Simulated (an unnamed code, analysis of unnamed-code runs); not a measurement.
# SrAl2S4 (Cccm): the host for defect calculations, part 2 of 3

Aim: the runs on the perfect crystal SrAl2S4 (Cccm) that a defect calculation needs first.

unnamed code; plane-wave PAW DFT, PBEsol; single point of the host's primitive cell on a dense mesh (the session's first sound run).

So far: The structure; Primitive cell on a dense mesh; Self-consistent run.

### 4. Defect free supercell relaxed from its symmetric sites

This cell, the one that will hold the defects, is built from the relaxed host. Its coarser k-points can move the atoms a little, so it is relaxed from the symmetric sites, as the reference for the test of stability.

This step: plane-wave PAW DFT, PBEsol; relaxation of the defect-free supercell from its symmetric sites (unnamed code).

pristine.symmetric/input.yaml

```yaml
crystal:
  lattice:
    - [8.8756284473, -15.5502256356, 0.0]
    - [8.8756284473, 15.5502256356, 0.0]
    - [0.0, 0.0, 10.4147745214]
  atoms:
    - { symbol: Sr, position: [0.1666666667, 0.1666666667, 0.25] }
    - { symbol: Sr, position: [0.1666666667, 0.1666666667, 0.75] }
    - { symbol: Al, position: [0.2542604052, 0.0798757876, 0.0] }
    - { symbol: Al, position: [0.0790729282, 0.2534575457, 0.0] }
    - { symbol: Al, position: [0.2534575457, 0.0790729282, 0.5] }
    - { symbol: Al, position: [0.0798757876, 0.2542604052, 0.5] }
    - { symbol: S, position: [0.1175758979, 0.0607114441, 0.0] }
    - { symbol: S, position: [0.2157574355, 0.2726218892, 0.0] }
    - { symbol: S, position: [0.2726218892, 0.2157574355, 0.5] }
    - { symbol: S, position: [0.0607114441, 0.1175758979, 0.5] }
    - { symbol: S, position: [0.1666666667, 0.0, 0.3348619159] }
    - { symbol: S, position: [0.0, 0.1666666667, 0.1651380841] }
    - { symbol: S, position: [0.1666666667, 0.0, 0.6651380841] }
    - { symbol: S, position: [0.0, 0.1666666667, 0.8348619159] }
    - { symbol: Sr, position: [0.1666666667, 0.5, 0.25] }
    - { symbol: Sr, position: [0.1666666667, 0.5, 0.75] }
    - { symbol: Al, position: [0.2542604052, 0.413209121, 0.0] }
    - { symbol: Al, position: [0.0790729282, 0.586790879, 0.0] }
    - { symbol: Al, position: [0.2534575457, 0.4124062615, 0.5] }
    - { symbol: Al, position: [0.0798757876, 0.5875937385, 0.5] }
    - { symbol: S, position: [0.1175758979, 0.3940447775, 0.0] }
    - { symbol: S, position: [0.2157574355, 0.6059552225, 0.0] }
    - { symbol: S, position: [0.2726218892, 0.5490907688, 0.5] }
    - { symbol: S, position: [0.0607114441, 0.4509092312, 0.5] }
    - { symbol: S, position: [0.1666666667, 0.3333333333, 0.3348619159] }
    - { symbol: S, position: [0.0, 0.5, 0.1651380841] }
    - { symbol: S, position: [0.1666666667, 0.3333333333, 0.6651380841] }
    - { symbol: S, position: [0.0, 0.5, 0.8348619159] }
    - { symbol: Sr, position: [0.1666666667, 0.8333333333, 0.25] }
    - { symbol: Sr, position: [0.1666666667, 0.8333333333, 0.75] }
[... 90 atom lines left out ...]
    - { symbol: S, position: [0.9392885559, 0.8824241021, 0.5] }
    - { symbol: S, position: [0.7273781108, 0.7842425645, 0.5] }
    - { symbol: S, position: [0.8333333333, 0.6666666667, 0.3348619159] }
    - { symbol: S, position: [0.6666666667, 0.8333333333, 0.1651380841] }
    - { symbol: S, position: [0.8333333333, 0.6666666667, 0.6651380841] }
    - { symbol: S, position: [0.6666666667, 0.8333333333, 0.8348619159] }
basis:
  ecutwfc: 420
  xc_grid: 2
hamiltonian:
  xc: pbesol
kpoints:
  mp_grid: { grid: [1, 1, 1] }
scf:
  occupations: { method: fermi_dirac, width: 0.01 }
  max_iter: 80
output:
  forces: true
relax:
  f_tol: 0.01
  max_steps: 60
  escape_saddle: false
checkpoint:
  write: "../pristine.symmetric.run"
  compress: false
  write_wavefunctions: false
  write_every: 100000
```

Launch:

```
$ dft run input.yaml --threads 4 --pin off --max-ram 7536MiB --backend cpu --events-out ev --progress --plain --runs-dir out
```

Numbers of over 12 decimals in the logs are rounded to 6 here.

Log:

```text
[... repeated set-up lines and file paths are left out, and long positions are rounded to six places ...]
[...]
Crystal: 126 atoms, lattice volume = 2874.853 Å³
Basis set: ecut = 420 eV, 56257 PW (Γ), exchange–correlation on 240×240×144 points (8 copies of the dense FFT grid, shifted against one another)
Bands: 486, of which v1, the nominal top of the filled ones, is band 360 counted from 1 (359 counted from 0)
Symmetry: 72 space group operations
[...]
k-points: 1
[...]
SCF iter   1: F=—  HF=-145640.633755 eV  |F-HF|=—  |Δ(HF+E_count)|=         —  Δρ=3.43e-3  dr2=5.35e-1  ethr=1.77e-3  ⟨swp⟩=10.0  Hψ=2935  notcnv=0  defer=41
[...]
SCF iter   6: F=-145640.472801 eV  HF=-145640.472800 eV  |F-HF|=9.08e-7  |Δ(HF+E_count)|=   8.21e-6  Δρ=3.15e-6  dr2=3.98e-7  ethr=3.47e-10  ⟨swp⟩=4.0  Hψ=1552  notcnv=0
SCF 1 converged in 6 iterations: F = -145640.472801 eV  dr2 = 3.98e-7
[...]
relax step   1: F+E_penalty+E_count = -145640.47280081 eV  Δ(F+E_penalty+E_count) = +0.000e0 eV  max|allowed force component| = 7.460e-2 eV/Å  Δτ_max = 0.0000 Å  (6 SCF iters, dr2 threshold 2.50e-6 eV, accepted)
[... the SCF cycles and remarks between the steps are left out from here to the last step ...]
relax step   2: F+E_penalty+E_count = -145640.47768312 eV  Δ(F+E_penalty+E_count) = -4.882e-3 eV  max|allowed force component| = 4.424e-2 eV/Å  Δτ_max = 0.0083 Å  (5 SCF iters, dr2 threshold 3.48e-7 eV, accepted)
relax step   3: F+E_penalty+E_count = -145640.48217507 eV  Δ(F+E_penalty+E_count) = -4.492e-3 eV  max|allowed force component| = 1.695e-2 eV/Å  Δτ_max = 0.0031 Å  (5 SCF iters, dr2 threshold 1.22e-7 eV, accepted)
SCF iter   1: F=—  HF=-145640.481029 eV  |F-HF|=—  |Δ(HF+E_count)|=         —  Δρ=3.14e-5  dr2=3.99e-5  ethr=2.09e-8  ⟨swp⟩=4.0  Hψ=884  notcnv=0  defer=122
[...]
SCF iter   4: F=-145640.482424 eV  HF=-145640.482424 eV  |F-HF|=5.50e-9  |Δ(HF+E_count)|=   1.75e-9  Δρ=7.34e-7  dr2=2.04e-8  ethr=1.39e-11  ⟨swp⟩=4.0  Hψ=1551  notcnv=0
SCF 4 converged in 4 iterations: F = -145640.482424 eV  dr2 = 2.04e-8
relax step   4: F+E_penalty+E_count = -145640.48242430 eV  Δ(F+E_penalty+E_count) = -2.492e-4 eV  max|allowed force component| = 5.399e-3 eV/Å  Δτ_max = 0.0007 Å  (4 SCF iters, accepted)
SCF converged after 4 iterations
Free energy (F): -145640.482424 eV
[...]
Internal energy: -145640.482424 eV  (E = F + TS)
E sigma→0 (E₀):  -145640.482424 eV
Fermi energy:    6.342143 eV
[...]
--- Forces (eV/Å), atoms counted from 1 ---
  atom   1  Sr     0.00000000    -0.00000000    -0.00000000
  atom   2  Sr     0.00000000     0.00000000    -0.00000000
  atom   3  Al     0.00539853    -0.00091478    -0.00000000
  atom   4  Al    -0.00539853     0.00091478     0.00000000
  atom   5  Al    -0.00539853    -0.00091478    -0.00000000
  atom   6  Al     0.00539853     0.00091478     0.00000000
  atom   7  S      0.00094173     0.00302922     0.00000000
  atom   8  S     -0.00094173    -0.00302922    -0.00000000
  atom   9  S     -0.00094173     0.00302922     0.00000000
  atom  10  S      0.00094173    -0.00302922     0.00000000
  atom  11  S     -0.00000000    -0.00000000     0.00268843
  atom  12  S      0.00000000    -0.00000000    -0.00268843
  atom  13  S      0.00000000    -0.00000000    -0.00268843
  atom  14  S     -0.00000000     0.00000000     0.00268843
  atom  15  Sr     0.00000000    -0.00000000    -0.00000000
  atom  16  Sr    -0.00000000     0.00000000    -0.00000000
  atom  17  Al     0.00539853    -0.00091478    -0.00000000
  atom  18  Al    -0.00539853     0.00091478    -0.00000000
  atom  19  Al    -0.00539853    -0.00091478    -0.00000000
  atom  20  Al     0.00539853     0.00091478     0.00000000
  atom  21  S      0.00094173     0.00302922    -0.00000000
  atom  22  S     -0.00094173    -0.00302922     0.00000000
  atom  23  S     -0.00094173     0.00302922    -0.00000000
  atom  24  S      0.00094173    -0.00302922     0.00000000
  atom  25  S     -0.00000000    -0.00000000     0.00268843
  atom  26  S      0.00000000    -0.00000000    -0.00268843
  atom  27  S      0.00000000    -0.00000000    -0.00268843
  atom  28  S     -0.00000000     0.00000000     0.00268843
  atom  29  Sr     0.00000000     0.00000000    -0.00000000
  atom  30  Sr    -0.00000000     0.00000000     0.00000000
  atom  31  Al     0.00539853    -0.00091478    -0.00000000
  atom  32  Al    -0.00539853     0.00091478     0.00000000
  atom  33  Al    -0.00539853    -0.00091478    -0.00000000
  atom  34  Al     0.00539853     0.00091478     0.00000000
  atom  35  S      0.00094173     0.00302922     0.00000000
  atom  36  S     -0.00094173    -0.00302922     0.00000000
  atom  37  S     -0.00094173     0.00302922    -0.00000000
  atom  38  S      0.00094173    -0.00302922     0.00000000
  atom  39  S      0.00000000     0.00000000     0.00268843
  atom  40  S      0.00000000     0.00000000    -0.00268843
[...]
atom 115  Al     0.00539853    -0.00091478    -0.00000000
  atom 116  Al    -0.00539853     0.00091478    -0.00000000
  atom 117  Al    -0.00539853    -0.00091478    -0.00000000
  atom 118  Al     0.00539853     0.00091478     0.00000000
  atom 119  S      0.00094173     0.00302922    -0.00000000
  atom 120  S     -0.00094173    -0.00302922    -0.00000000
  atom 121  S     -0.00094173     0.00302922    -0.00000000
  atom 122  S      0.00094173    -0.00302922    -0.00000000
  atom 123  S      0.00000000    -0.00000000     0.00268843
  atom 124  S      0.00000000    -0.00000000    -0.00268843
  atom 125  S      0.00000000     0.00000000    -0.00268843
  atom 126  S     -0.00000000     0.00000000     0.00268843
  max |Σ_I F_I| component: 8.67e-18 eV/Å
--- Relaxed structure (4 steps of the walk, 4 accepted, 0 SCFs on fresh bases) ---
  F+E_penalty+E_count = -145640.48242430 eV   max|allowed force component| = 5.399e-3 eV/Å
  atoms:
    - { symbol: Sr, position: [0.166667, 0.166667, 0.25] }
    - { symbol: Sr, position: [0.166667, 0.166667, 0.75] }
    - { symbol: Al, position: [0.254236, 0.079765, 0] }
    - { symbol: Al, position: [0.079097, 0.253569, 0] }
    - { symbol: Al, position: [0.253569, 0.079097, 0.5] }
    - { symbol: Al, position: [0.079765, 0.254236, 0.5] }
    - { symbol: S, position: [0.117578, 0.061029, 0] }
    - { symbol: S, position: [0.215755, 0.272304, 0] }
    - { symbol: S, position: [0.272304, 0.215755, 0.5] }
    - { symbol: S, position: [0.061029, 0.117578, 0.5] }
    - { symbol: S, position: [0.166667, 0.0, 0.335123] }
    - { symbol: S, position: [0.0, 0.166667, 0.164877] }
    - { symbol: S, position: [0.166667, 0.0, 0.664877] }
    - { symbol: S, position: [0.0, 0.166667, 0.835123] }
    - { symbol: Sr, position: [0.166667, 0.5, 0.25] }
    - { symbol: Sr, position: [0.166667, 0.5, 0.75] }
    - { symbol: Al, position: [0.254236, 0.413098, 0] }
    - { symbol: Al, position: [0.079097, 0.586902, 0] }
    - { symbol: Al, position: [0.253569, 0.412431, 0.5] }
    - { symbol: Al, position: [0.079765, 0.587569, 0.5] }
    - { symbol: S, position: [0.117578, 0.394362, 0] }
    - { symbol: S, position: [0.215755, 0.605638, 0] }
    - { symbol: S, position: [0.272304, 0.549088, 0.5] }
    - { symbol: S, position: [0.061029, 0.450912, 0.5] }
    - { symbol: S, position: [0.166667, 0.333333, 0.335123] }
    - { symbol: S, position: [0.0, 0.5, 0.164877] }
    - { symbol: S, position: [0.166667, 0.333333, 0.664877] }
    - { symbol: S, position: [0.0, 0.5, 0.835123] }
    - { symbol: Sr, position: [0.166667, 0.833333, 0.25] }
    - { symbol: Sr, position: [0.166667, 0.833333, 0.75] }
    - { symbol: Al, position: [0.254236, 0.746431, 0] }
    - { symbol: Al, position: [0.079097, 0.920235, 0] }
    - { symbol: Al, position: [0.253569, 0.745764, 0.5] }
    - { symbol: Al, position: [0.079765, 0.920903, 0.5] }
    - { symbol: S, position: [0.117578, 0.727696, 0] }
    - { symbol: S, position: [0.215755, 0.938971, 0] }
    - { symbol: S, position: [0.272304, 0.882422, 0.5] }
    - { symbol: S, position: [0.061029, 0.784245, 0.5] }
    - { symbol: S, position: [0.166667, 0.666667, 0.335123] }
    - { symbol: S, position: [0.0, 0.833333, 0.164877] }
    - { symbol: S, position: [0.166667, 0.666667, 0.664877] }
    - { symbol: S, position: [0.0, 0.833333, 0.835123] }
    - { symbol: Sr, position: [0.5, 0.166667, 0.25] }
    - { symbol: Sr, position: [0.5, 0.166667, 0.75] }
    - { symbol: Al, position: [0.587569, 0.079765, 0] }
    - { symbol: Al, position: [0.412431, 0.253569, 0] }
    - { symbol: Al, position: [0.586902, 0.079097, 0.5] }
    - { symbol: Al, position: [0.413098, 0.254236, 0.5] }
    - { symbol: S, position: [0.450912, 0.061029, 0] }
    - { symbol: S, position: [0.549088, 0.272304, 0] }
    - { symbol: S, position: [0.605638, 0.215755, 0.5] }
    - { symbol: S, position: [0.394362, 0.117578, 0.5] }
    - { symbol: S, position: [0.5, 0.0, 0.335123] }
    - { symbol: S, position: [0.333333, 0.166667, 0.164877] }
    - { symbol: S, position: [0.5, 0.0, 0.664877] }
    - { symbol: S, position: [0.333333, 0.166667, 0.835123] }
    - { symbol: Sr, position: [0.5, 0.5, 0.25] }
    - { symbol: Sr, position: [0.5, 0.5, 0.75] }
    - { symbol: Al, position: [0.587569, 0.413098, 0] }
    - { symbol: Al, position: [0.412431, 0.586902, 0] }
    - { symbol: Al, position: [0.586902, 0.412431, 0.5] }
    - { symbol: Al, position: [0.413098, 0.587569, 0.5] }
    - { symbol: S, position: [0.450912, 0.394362, 0] }
    - { symbol: S, position: [0.549088, 0.605638, 0] }
    - { symbol: S, position: [0.605638, 0.549088, 0.5] }
    - { symbol: S, position: [0.394362, 0.450912, 0.5] }
    - { symbol: S, position: [0.5, 0.333333, 0.335123] }
    - { symbol: S, position: [0.333333, 0.5, 0.164877] }
    - { symbol: S, position: [0.5, 0.333333, 0.664877] }
    - { symbol: S, position: [0.333333, 0.5, 0.835123] }
    - { symbol: Sr, position: [0.5, 0.833333, 0.25] }
    - { symbol: Sr, position: [0.5, 0.833333, 0.75] }
    - { symbol: Al, position: [0.587569, 0.746431, 0] }
    - { symbol: Al, position: [0.412431, 0.920235, 0] }
    - { symbol: Al, position: [0.586902, 0.745764, 0.5] }
    - { symbol: Al, position: [0.413098, 0.920903, 0.5] }
[...]
- { symbol: Sr, position: [0.833333, 0.166667, 0.25] }
    - { symbol: Sr, position: [0.833333, 0.166667, 0.75] }
    - { symbol: Al, position: [0.920903, 0.079765, 0] }
    - { symbol: Al, position: [0.745764, 0.253569, 0] }
    - { symbol: Al, position: [0.920235, 0.079097, 0.5] }
    - { symbol: Al, position: [0.746431, 0.254236, 0.5] }
[...]
- { symbol: Sr, position: [0.833333, 0.5, 0.25] }
    - { symbol: Sr, position: [0.833333, 0.5, 0.75] }
    - { symbol: Al, position: [0.920903, 0.413098, 0] }
    - { symbol: Al, position: [0.745764, 0.586902, 0] }
    - { symbol: Al, position: [0.920235, 0.412431, 0.5] }
    - { symbol: Al, position: [0.746431, 0.587569, 0.5] }
[...]
- { symbol: S, position: [0.833333, 0.333333, 0.335123] }
    - { symbol: S, position: [0.666667, 0.500000, 0.164877] }
    - { symbol: S, position: [0.833333, 0.333333, 0.664877] }
    - { symbol: S, position: [0.666667, 0.500000, 0.835123] }
    - { symbol: Sr, position: [0.833333, 0.833333, 0.25] }
    - { symbol: Sr, position: [0.833333, 0.833333, 0.75] }
    - { symbol: Al, position: [0.920903, 0.746431, 0] }
    - { symbol: Al, position: [0.745764, 0.920235, 0] }
    - { symbol: Al, position: [0.920235, 0.745764, 0.5] }
    - { symbol: Al, position: [0.746431, 0.920903, 0.5] }
    - { symbol: S, position: [0.784245, 0.727696, 0] }
    - { symbol: S, position: [0.882422, 0.938971, 0] }
    - { symbol: S, position: [0.938971, 0.882422, 0.5] }
    - { symbol: S, position: [0.727696, 0.784245, 0.5] }
    - { symbol: S, position: [0.833333, 0.666667, 0.335123] }
    - { symbol: S, position: [0.666667, 0.833333, 0.164877] }
    - { symbol: S, position: [0.833333, 0.666667, 0.664877] }
    - { symbol: S, position: [0.666667, 0.833333, 0.835123] }
```

Wall time 43 s (4 threads of Intel Xeon 6975P-C (Granite Rapids), shared host); peak memory 3.7 GiB; 2.6 min of CPU time.

Relaxation path:

| step | energy less that of the first step (eV) | largest force component (eV/Å) |
| --- | --- | --- |
| 1 | 0.0000 | 0.0746 |
| 2 | -0.0049 | 0.0442 |
| 3 | -0.0094 | 0.0170 |
| 4 | -0.0096 | 0.0054 |

Forces are held to the 72 operations that the run works with; a distortion that breaks them can't arise in this run.

(Part 2 of 3 ends here.)

[Logs are printed without paths, hosts, clocks, repeated set-up lines and the standing remarks that a program may print on its own settings, such as how far it seeks lower states.]

[Hosts, paths, dates, database ids (printed as entryN), source tags and the programs' standing remarks are cut or masked in the printed files.]

[Runs of the host that timed out are not shown.]

[For some hosts the program warned that the k-mesh of the response run may be too coarse for force constants and the static dielectric constant; such warnings are not always shown.]
